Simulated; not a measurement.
# CdS (Hawleyite, F-43m): from the cell to its phonons, part 2 of 2

Wanted: phonon frequencies of CdS (Hawleyite, F-43m) and what follows from them.

DFT PBE, scalar-relativistic, plane waves, PAW.

So far. Step 3 (Tight relaxation): The forces vanish by symmetry and the pressure is 0.006 GPa, within the tolerances set. The cell now holds 26.02 Å³/atom. The relaxed cell has a = 5.926 Å (conventional setting).

### 4. Linear response at the zone centre

The zone centre is the only wavevector solved here; it holds the modes that light can see, as far as symmetry allows. The response to a homogeneous field gives the Born charges and the dielectric tensor.

The input, input.yaml:

```yaml
crystal:
  lattice:
    - [0.0, 2.9632110722, 2.9632110722]
    - [2.9632110722, 0.0, 2.9632110722]
    - [2.9632110722, 2.9632110722, 0.0]
  atoms:
    - { symbol: Cd, position: [0.0, 0.0, 0.0] }
    - { symbol: S, position: [0.25, 0.25, 0.25] }
kpoints:
  mp_grid: { grid: [8, 8, 8] }
hamiltonian:
  xc: pbe
scf:
  occupations: { method: fixed }
output:
  eigenvalues: true
phonons:
  method: dfpt
  dielectric: true
  rigid_motions: translations
```

The run is started by

```console
$ dft run input.yaml --threads 4 --pin off --max-ram 7168MiB --backend cpu --events-out ev --progress --plain --runs-dir out
```

Numbers of over 12 decimals in the logs are rounded to 6 here.

The log of the run:

```text
[...]
Crystal: 2 atoms, lattice volume = 52.038 Å³
Basis set: ecut = 420 eV, 965 PW (Γ), exchange–correlation on 60×60×60 points (8 copies of the dense FFT grid, shifted against one another)
Bands: 17, of which v1, the nominal top of the filled ones, is band 13 counted from 1 (12 counted from 0)
Symmetry: 24 space group operations
k-points: 95 of 512 (irreducible under 4 space group operations, time reversal used)
[...]
SCF iter   1: F=—  HF=-9157.827781 eV  |F-HF|=—  |Δ(HF+E_count)|=         —  Δρ=5.98e-4  dr2=3.06e-4  ethr=1.77e-3  ⟨swp⟩=4.9  Hψ=6926  notcnv=0  defer=186
[...]
SCF iter   7: F=-9157.828470 eV  HF=-9157.828470 eV  |F-HF|=7.46e-11  |Δ(HF+E_count)|=   2.08e-9  Δρ=1.93e-7  dr2=1.72e-11  ethr=1.00e-12  ⟨swp⟩=6.4  Hψ=9618  notcnv=0
SCF 1 converged in 7 iterations: F = -9157.828470 eV  dr2 = 1.72e-11
[...]
DFPT response loops at Γ: preconditioner auto → none (the input reference at scf.mixing.eps_inf says where Resta's filter doesn't serve); β = 0.50; Broyden in place of MSR1
── the response to a field inside a basis, on 10×10×10 k-points: an SCF that follows is theirs, and a resumed run solves both again ──
Bands: 14, of which v1, the nominal top of the filled ones, is band 13 counted from 1 (12 counted from 0)
k-points: 110
[...]
Eigensolver: Dense (110 Hₖ)
SCF iter   1: F=—  HF=-9157.826916 eV  |F-HF|=—  |Δ(HF+E_count)|=         —  Δρ=3.14e-4  dr2=8.27e-6  ethr=1.00e-1
[...]
SCF iter   4: F=-9157.826922 eV  HF=-9157.826922 eV  |F-HF|=1.06e-8  |Δ(HF+E_count)|=   3.05e-8  Δρ=9.29e-6  dr2=3.10e-8  ethr=1.72e-9
SCF 1 converged in 4 iterations: F = -9157.826922 eV  dr2 = 3.10e-8
[...]
WARN: field response: ε∞ stands inside a basis, on 10×10×10 points; the force constants stand on the 8×8×8 k-mesh, whose period is 11.19 times the interband length at k = (0.0000, 0.0000, 0.0000), direct gap 1.042 eV, under 14: take them and everything formed from them as unconverged, and compare with a denser kpoints.mp_grid
SCF converged after 7 iterations
Free energy (F): -9157.828470 eV
[...]
Internal energy: -9157.828470 eV  (E = F + TS)
E sigma→0 (E₀):  -9157.828470 eV
Fermi energy:    6.254904 eV
[...]
--- Band table (eV; the first three rows and the last of 95) ---
  k-point 0: bands = [... 9 lower, -0.8898, 6.2549, 6.2549, 6.2549, 7.2966, 12.7865, 12.7865, 12.7865]
  k-point 1: bands = [... 9 lower, -0.8906, 5.2626, 6.1442, 6.1442, 8.1293, 12.5144, 12.9722, 12.9722]
  k-point 2: bands = [... 9 lower, -0.8858, 3.8771, 5.8940, 5.8940, 8.9297, 12.4743, 13.2632, 13.2632]
  k-point 94: bands = [... 9 lower, -0.3339, 2.5808, 4.1965, 4.2344, 11.4729, 11.6912, 13.3830, 14.2913]
--- Phonons (Γ-DFPT): 2 representative perturbations + reference, on 95 of 512 k-points (Σ response iterations 6) ---
  k mesh reduced under 4 symmetry operations, with k and −k counted as one. Each operation leaves every solved perturbation unchanged. A smaller set is not considered because the run solves the response to a homogeneous field
  ASR residual: 1.107e-4 → 0.000e0 eV/Å²; symmetrization residual: 2.606e-6 eV/Å²
  ASR residual per site (eV/Å²): 1.02e-4 1.11e-4
  Γ frequencies (cm⁻¹): 0.00 0.00 0.00 216.02 216.02 216.02
  ε∞ (high-frequency dielectric tensor):
        6.242777     0.000000     0.000000
        0.000000     6.242777     0.000000
        0.000000     0.000000     6.242777
  ε⁰ (static dielectric tensor: ions relaxed, cell fixed):
       10.285867     0.000000    -0.000000
        0.000000    10.285867     0.000000
       -0.000000     0.000000    10.285867
  ε⁰ − ε∞ (ionic part):
        4.043090     0.000000    -0.000000
        0.000000     4.043090     0.000000
       -0.000000     0.000000     4.043090
  softest optical mode at Γ: 216.02 cm⁻¹; the repairs (sum rule, projections) moved no ω² at Γ by more than (1.04 cm⁻¹)²
  Born effective charges Z* (e; rows j = field, columns β = displacement):
    site 0:
         2.23096    0.00000   -0.00000
         0.00000    2.23096    0.00000
        -0.00000    0.00000    2.23096
    site 1:
        -2.23096   -0.00000    0.00000
        -0.00000   -2.23096   -0.00000
         0.00000   -0.00000   -2.23096
  Z* charge neutrality: 2.174e-4 e pre-enforcement
  solved inside a basis spanned on kpoints, on 10×10×10 k-points transformed towards the longest dipole: ε∞ is read to err by 1.6e-2, Z* by 2.1e-2 e (field_mesh: kpoints solves on kpoints); Z* is corrected for what the basis lacks
  optical modes at Γ without the LO–TO term, one row a degenerate level:
      ω (cm⁻¹)  modes    IR ((D/Å)²/amu)
        216.02      3            13.8094
  optical modes at Γ + LO–TO along q̂ = [1.0000, 0.0000, 0.0000]:
      ω (cm⁻¹)  modes    IR ((D/Å)²/amu)
        216.02      2             9.2062
        277.28      1             4.6031
  optical modes at Γ + LO–TO along q̂ = [0.0000, 1.0000, 0.0000]:
      ω (cm⁻¹)  modes    IR ((D/Å)²/amu)
        216.02      2             9.2062
        277.28      1             4.6031
  optical modes at Γ + LO–TO along q̂ = [0.0000, 0.0000, 1.0000]:
      ω (cm⁻¹)  modes    IR ((D/Å)²/amu)
        216.02      2             9.2062
        277.28      1             4.6031
```

Elapsed: 25 s, on 4 threads of AMD EPYC 7R43, shared host; peak memory 0.72 GiB.

In the SCF lines HF is the Harris–Foulkes energy and dr2 the Hartree energy of the density residual, in eV; the loop may stop once dr2 is under the threshold and the program's other checks hold. Hψ counts applications of the Hamiltonian.

This step gave:

- sum-rule residual before enforcement: 1.11e-4 eV/Å²
- miss of the charge sum rule: 2.17e-4 e
- estimated error of the dielectric tensor: 0.01631
- estimated error of the Born charges: 0.02053 e
- point group: -43m
- highest optical mode at the zone centre (no LO-TO term): 216.0 cm⁻¹
- lowest optical zone-centre mode: 216.0 cm⁻¹
- mean high-frequency dielectric constant: 6.243
- largest Born charge (third of the trace): 2.231 e
- mean static dielectric constant: 10.29
- top of the zone-centre spectrum with the field: 277.3 cm⁻¹

Without the LO-TO term. Patterns of degenerate modes are one choice out of their space. Modes at Γ, with each element's share of the kinetic energy:

```tsv
mode	frequency (cm⁻¹)	symmetry	Cd %	S %
1	0.0	acoustic	78	22
2	0.0	acoustic	78	22
3	0.0	acoustic	78	22
4	216.0	T2	22	78
5	216.0	T2	22	78
6	216.0	T2	22	78
```

Displacements in mode 6 (216.0 cm⁻¹), the largest set to 1:
```
Cd1  0.00  0.15 -0.29
S2   0.00 -0.52  1.00
```

Optical modes at the zone centre, without and with the macroscopic field of the longitudinal modes; each column is sorted by frequency, so a row need not hold one and the same mode. Modes with and without the field, by row:

```tsv
rank among optical modes	no field (cm⁻¹)	q along (1, 0, 0) (cm⁻¹)
1	216	216
2	216	216
3	216	277.3
```

Born charge (rows field, columns displacement) (e), principal values of the symmetric part by kind of site:

```tsv
atom	atoms with these values	low	middle	high	mean
Cd1	1	2.23	2.23	2.23	2.23
S2	1	-2.23	-2.23	-2.23	-2.23
```

In full for S2:

```
-2.23  0.00  0.00
 0.00 -2.23  0.00
 0.00  0.00 -2.23
```

High-frequency dielectric tensor:

```
6.24 0.00 0.00
0.00 6.24 0.00
0.00 0.00 6.24
```

Static dielectric tensor (ions relaxed, fixed cell):

```
10.29  0.00  0.00
 0.00 10.29  0.00
 0.00  0.00 10.29
```

Transverse modes. Lines of the infrared spectrum (strongest = 100):

```tsv
position (cm⁻¹)	label	relative intensity
216	T2	100
```

Before it was imposed, the acoustic sum rule was missed by 1.1e-4 eV/Å² and the charge sum rule by 2.2e-4 e. Small misses are needed for a sound result but don't prove that mesh and cutoff are converged. The lowest optical mode is real, 216 cm⁻¹.

The log warns of the k mesh: “the force constants stand on the 8×8×8 k-mesh, whose period is 11.19 times the interband length at k = (0.0000, 0.0000, 0.0000), direct gap 1.042 eV, under 14: take them and everything formed from them as unconverged”.

### 5. What came out

| Property | Result |
| --- | --- |
| space group after relaxation (within 0.01 Å) | F-43m |
| volume per atom | 26.0 Å³ |
| gap on the k-mesh | 1.04 eV |
| highest optical mode at the zone centre (no LO-TO term) | 216 cm⁻¹ |
| top of the zone-centre spectrum with the field | 277 cm⁻¹ |
| lowest optical zone-centre mode | 216 cm⁻¹ |
| mean high-frequency dielectric constant | 6.24 |
| mean static dielectric constant | 10.3 |
| largest Born charge (third of the trace) | 2.23 e |
| imaginary modes at Γ (the only wavevector solved) | none |

The structure is stable against zone-centre distortions, since no mode there is imaginary; other wavevectors were not solved, so zone-boundary instabilities are untested. Without the field, the optical modes at Γ form one degenerate level at 216 cm⁻¹. No dispersion was computed. The highest mode in this list at Γ, 216.0 cm⁻¹, is mostly motion of S (78 % of the kinetic energy). With the macroscopic field of the longitudinal modes the top of the zone-centre spectrum lies at 277 cm⁻¹, against 216 cm⁻¹ without it. Lattice motion raises the mean dielectric constant from 6.243 to 10.29. The strongest infrared line is at 216 cm⁻¹. With the field response the log warns that the k mesh is coarse for the force constants too, so the frequencies may not be converged. These are harmonic frequencies at zero temperature: anharmonic shifts, linewidths and thermal expansion are left out.

[Logs are printed without paths, hosts, clocks, repeated set-up lines and the standing remarks that a program may print on its own settings, such as how far it seeks lower states.]

[Hosts, paths, dates, database ids (printed as entryN), source tags and the programs' standing remarks are cut or masked in the printed files.]
